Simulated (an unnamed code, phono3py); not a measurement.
# KI (Fm-3m): solver, mesh and scattering choices in phono3py, part 5 of 5

Aim: with force constants in hand, see how mesh, solver, isotopes and boundaries change the conductivity of KI.

Experimental results on record:
- thermal conductivity 2.6 W/m/K near room temperature (given in “Combining the AFLOW GIBBS and Elastic Libraries to efficiently and robustly screen thermo-mechanical properties of solids”, 2017, arXiv:1611.05714)
- thermal conductivity 2.6 W/m/K near room temperature (given in “Predicting the lattice thermal conductivity of solids by solving the Boltzmann transport equation: AFLOW - AAPL an automated, accurate and efficient framework”, 2017, arXiv:1611.05481)

phono3py 4.10.0; DFT LDA, scalar-relativistic, plane waves, PAW; phono3py on the unnamed code's force constants.

So far, κ at 300 K (W/m/K): step 2 (relaxation-time solution) 6.17; step 18 (Gaussian smearing, third order supercell 3×3×3, supercell 6×6×6 (run 2)) 3.88; step 20 (without the dipole term, third order supercell 3×3×3, supercell 6×6×6) 6.15; step 21 (a changed mass, third order supercell 3×3×3, supercell 6×6×6) 3.27; step 22 (mass disorder, third order supercell 3×3×3, supercell 6×6×6) 0.920.

**23. An input with a fault, third order supercell 3×3×3, supercell 6×6×6**

This input was changed on purpose, to see how the program answers.

phono3py.yaml

```yaml
phono3py:
  version: "4.10.0"
  frequency_unit_conversion_factor: 15.633302
  symmetry_tolerance: 1.00000e-05

physical_unit:
  atomic_mass: "AMU"
  length: "angstrom"

space_group:
  type: "Fm-3m"
  number: 225
  Hall_symbol: "-F 4 2 3"

primitive_matrix:
- [  1.000000000000000,  0.000000000000000,  0.000000000000000 ]
- [  0.000000000000000,  1.000000000000000,  0.000000000000000 ]
- [  0.000000000000000,  0.000000000000000,  1.000000000000000 ]

supercell_matrix:
- [   3,   0,   0 ]
- [   0,   3,   0 ]
- [   0,   0,   3 ]

# [primitive_cell block left out]
unit_cell:
  lattice:
  - [     0.000000000000000,     3.408740235900000,     3.408740235900000 ] # a
  - [     3.408740235900000,     0.000000000000000,     3.408740235900000 ] # b
  - [     3.408740235900000,     3.408740235900000,     0.000000000000000 ] # c
  points:
  - symbol: K # 1
    coordinates: [  0.000000000000000,  0.000000000000000,  0.000000000000000 ]
    mass: 39.098300
    reduced_to: 1
  - symbol: I # 2
    coordinates: [  0.500000000000000,  0.500000000000000,  0.500000000000000 ]
    mass: 126.904470
    reduced_to: 2

# [supercell block left out]
phonon_supercell_matrix:
- [   6,   0,   0 ]
- [   0,   6,   0 ]
- [   0,   0,   6 ]

# [phonon_primitive_cell block left out]
# [phonon_supercell block left out]
nac:
  born_effective_charge:
  - # 1 (K)
    - [  1.105344423381858,  0.000000000000000,  0.000000000000000 ]
    - [  0.000000000000000,  1.105344423381858,  0.000000000000000 ]
    - [  0.000000000000000,  0.000000000000000,  1.105344423381858 ]
  - # 2 (I)
    - [ -1.105344423381858,  0.000000000000000,  0.000000000000000 ]
    - [  0.000000000000000, -1.105344423381858,  0.000000000000000 ]
    - [  0.000000000000000,  0.000000000000000, -1.105344423381858 ]
  dielectric_constant:
    - [  3.119588513636768,  0.000000000000000,  0.000000000000000 ]
    - [  0.000000000000000,  3.119588513636768,  0.000000000000000 ]
    - [  0.000000000000000,  0.000000000000000,  3.119588513636768 ]
  unit_conversion_factor: 14.399645
```

Run with:

```
phono3py phono3py.yaml --mesh 1 1 1 --br --ts 300
```

The program printed:

```text
[banner, memory and clock lines left out]
Rust backend (phonors) using rayon (16 threads).
Running in phono3py.load mode.
Spglib version 2.8.0
----------------------------- General settings -----------------------------
Run mode: conductivity-RTA
HDF5 data compression filter: gzip
Crystal structure was read from "phono3py.yaml".
Supercell (dim): [3 3 3]
Phonon supercell (dim-fc2): [6 6 6]
Primitive matrix:
  [1. 0. 0.]
  [0. 1. 0.]
  [0. 0. 1.]
Spacegroup: Fm-3m (225)
Use -v option to watch primitive cell, unit cell, and supercell structures.
NAC parameters were read from "phono3py.yaml".
fc3 was read from "fc3.hdf5".
fc2 was read from "fc2.hdf5".
----------------------------- Force constants ------------------------------
Max drift of fc3: 0.00000000 (zzz) 0.00000000 (zzz) 0.00000000 (zzz)
Max drift of fc2: 0.00000000 (yy) 0.00000000 (yy)
--------------------------- Calculation settings ---------------------------
Non-analytical term correction (NAC): True
NAC unit conversion factor:  14.39964
BZ integration: Tetrahedron-method
Temperature:  300.0
Cutoff frequency: 0.01
Mesh sampling: [ 1 1 1 ]
Generating grid system ... [ 1 1 1 ]
fc3-r2q-transformation over three atoms: True
--------------------------- Phonon calculations ----------------------------
  PRB 50, 13035(R) (1994), PRB 55, 10355 (1997)
  G-cutoff distance: 0.97, Number of G-points: 307, Lambda: 0.18
Running harmonic phonon calculations...
-------------------- Lattice thermal conductivity (RTA) --------------------
Running heat capacity calculations...
Running velocity calculations...
======================= Grid point 0 (1/1) =======================
q-point: ( 0.00  0.00  0.00)
Boundary mean free path (millimeter): 1000.000
Number of triplets: 1
Frequency     group velocity (x, y, z)     |gv|
  -0.000   (   0.000    0.000    0.000)    0.000
  -0.000   (   0.000    0.000    0.000)    0.000
  -0.000   (   0.000    0.000    0.000)    0.000
   3.444   (   0.000    0.000    0.000)    0.000
   3.444   (   0.000    0.000    0.000)    0.000
   3.444   (   0.000    0.000    0.000)    0.000
=================== End of collection of collisions ===================
----------- Thermal conductivity (W/m-k) with tetrahedron method -----------
#  T(K)        xx         yy         zz         yz         xz         xy
  300.0       0.000      0.000      0.000      0.000      0.000      0.000

Thermal conductivity related properties were written into
"kappa-m111.hdf5".
Summary of calculation was written in "phono3py.yaml".
```

Wall time 2.8 s (16 threads of Arm Neoverse V2, shared host); peak memory 0.24 GiB; 2.8 s of CPU time.

The run finished. A setting was moved off its sound value on purpose, so it serves as a test and not as the result.

The fault put into the input: one q point.

**24. Summary of results**

```
κ at 300 K, RTA, natural isotopes, mesh 15×15×15 : 6.17 W/m/K
κ at 300 K, RTA, pure, mesh 15×15×15             : 6.18 W/m/K
κ at 300 K, LBTE, mesh 15×15×15                  : 6.89 W/m/K
κ at 300 K, with coherences, mesh 15×15×15       : 6.22 W/m/K
κ at 300 K, no dipole term, mesh 15×15×15        : 6.15 W/m/K
```

On these constants κ of KI at 300 K is 6.17 W/(m K) in the base run, by relaxation time; smearing and coherences move that between 3.88 and 6.45. The full solution gives 6.89 W/(m K) (phono3py, mesh 15×15×15). On the same constants and mesh the unnamed code's figure, which includes its coherence part, and phono3py's, which doesn't, differ by up to 1.8 %; with phono3py's own coherence part added, which is defined differently, the largest difference is 0.15 %. The last step of the mesh series (23 to 29) moves κ at 300 K by +0.2 %, while the coarsest mesh gives 172 % of the densest value. Normal processes make 55 % of the three-phonon scattering at 300 K, weighting modes by their heat capacity. A boundary length of 0.01 µm leaves 24 % of κ at 300 K. A boundary length of 10 µm leaves 99 % of κ at 300 K. Scaling the mass of K by 2 at fixed force constants, a model exercise, multiplies the isotope-free κ by 0.530. A mass variance of 0.1 on the I sites leaves 15 % of the base value. A measured thermal conductivity near room temperature is 2.6 W/m/K (arXiv:1611.05714); the calculated 6.89 W/m/K differs by +165 %. The relaxed cell is 10 % smaller in volume than the database cell, which stiffens most phonons and usually raises κ; no run here tested that. Four-phonon, defect and boundary scattering, which are left out, would lower the calculated value; thermal expansion is left out too. The cell of these runs is 10 % smaller in volume than the database cell; frequencies and all that rests on them shift with it.

[Logs are printed without paths, hosts, clocks, repeated set-up lines and the standing remarks that a program may print on its own settings, such as how far it seeks lower states.]

[Hosts, paths, dates, database ids (printed as entryN), source tags and the programs' standing remarks are cut or masked in the printed files.]

[A step with changed settings may run another functional than the one named; its input shows which.]

[Pressures of single members of a volume series are the stress at the run's cutoff; with an incomplete basis they can lie off −dE/dV of the same runs, and they are not shown converged.]
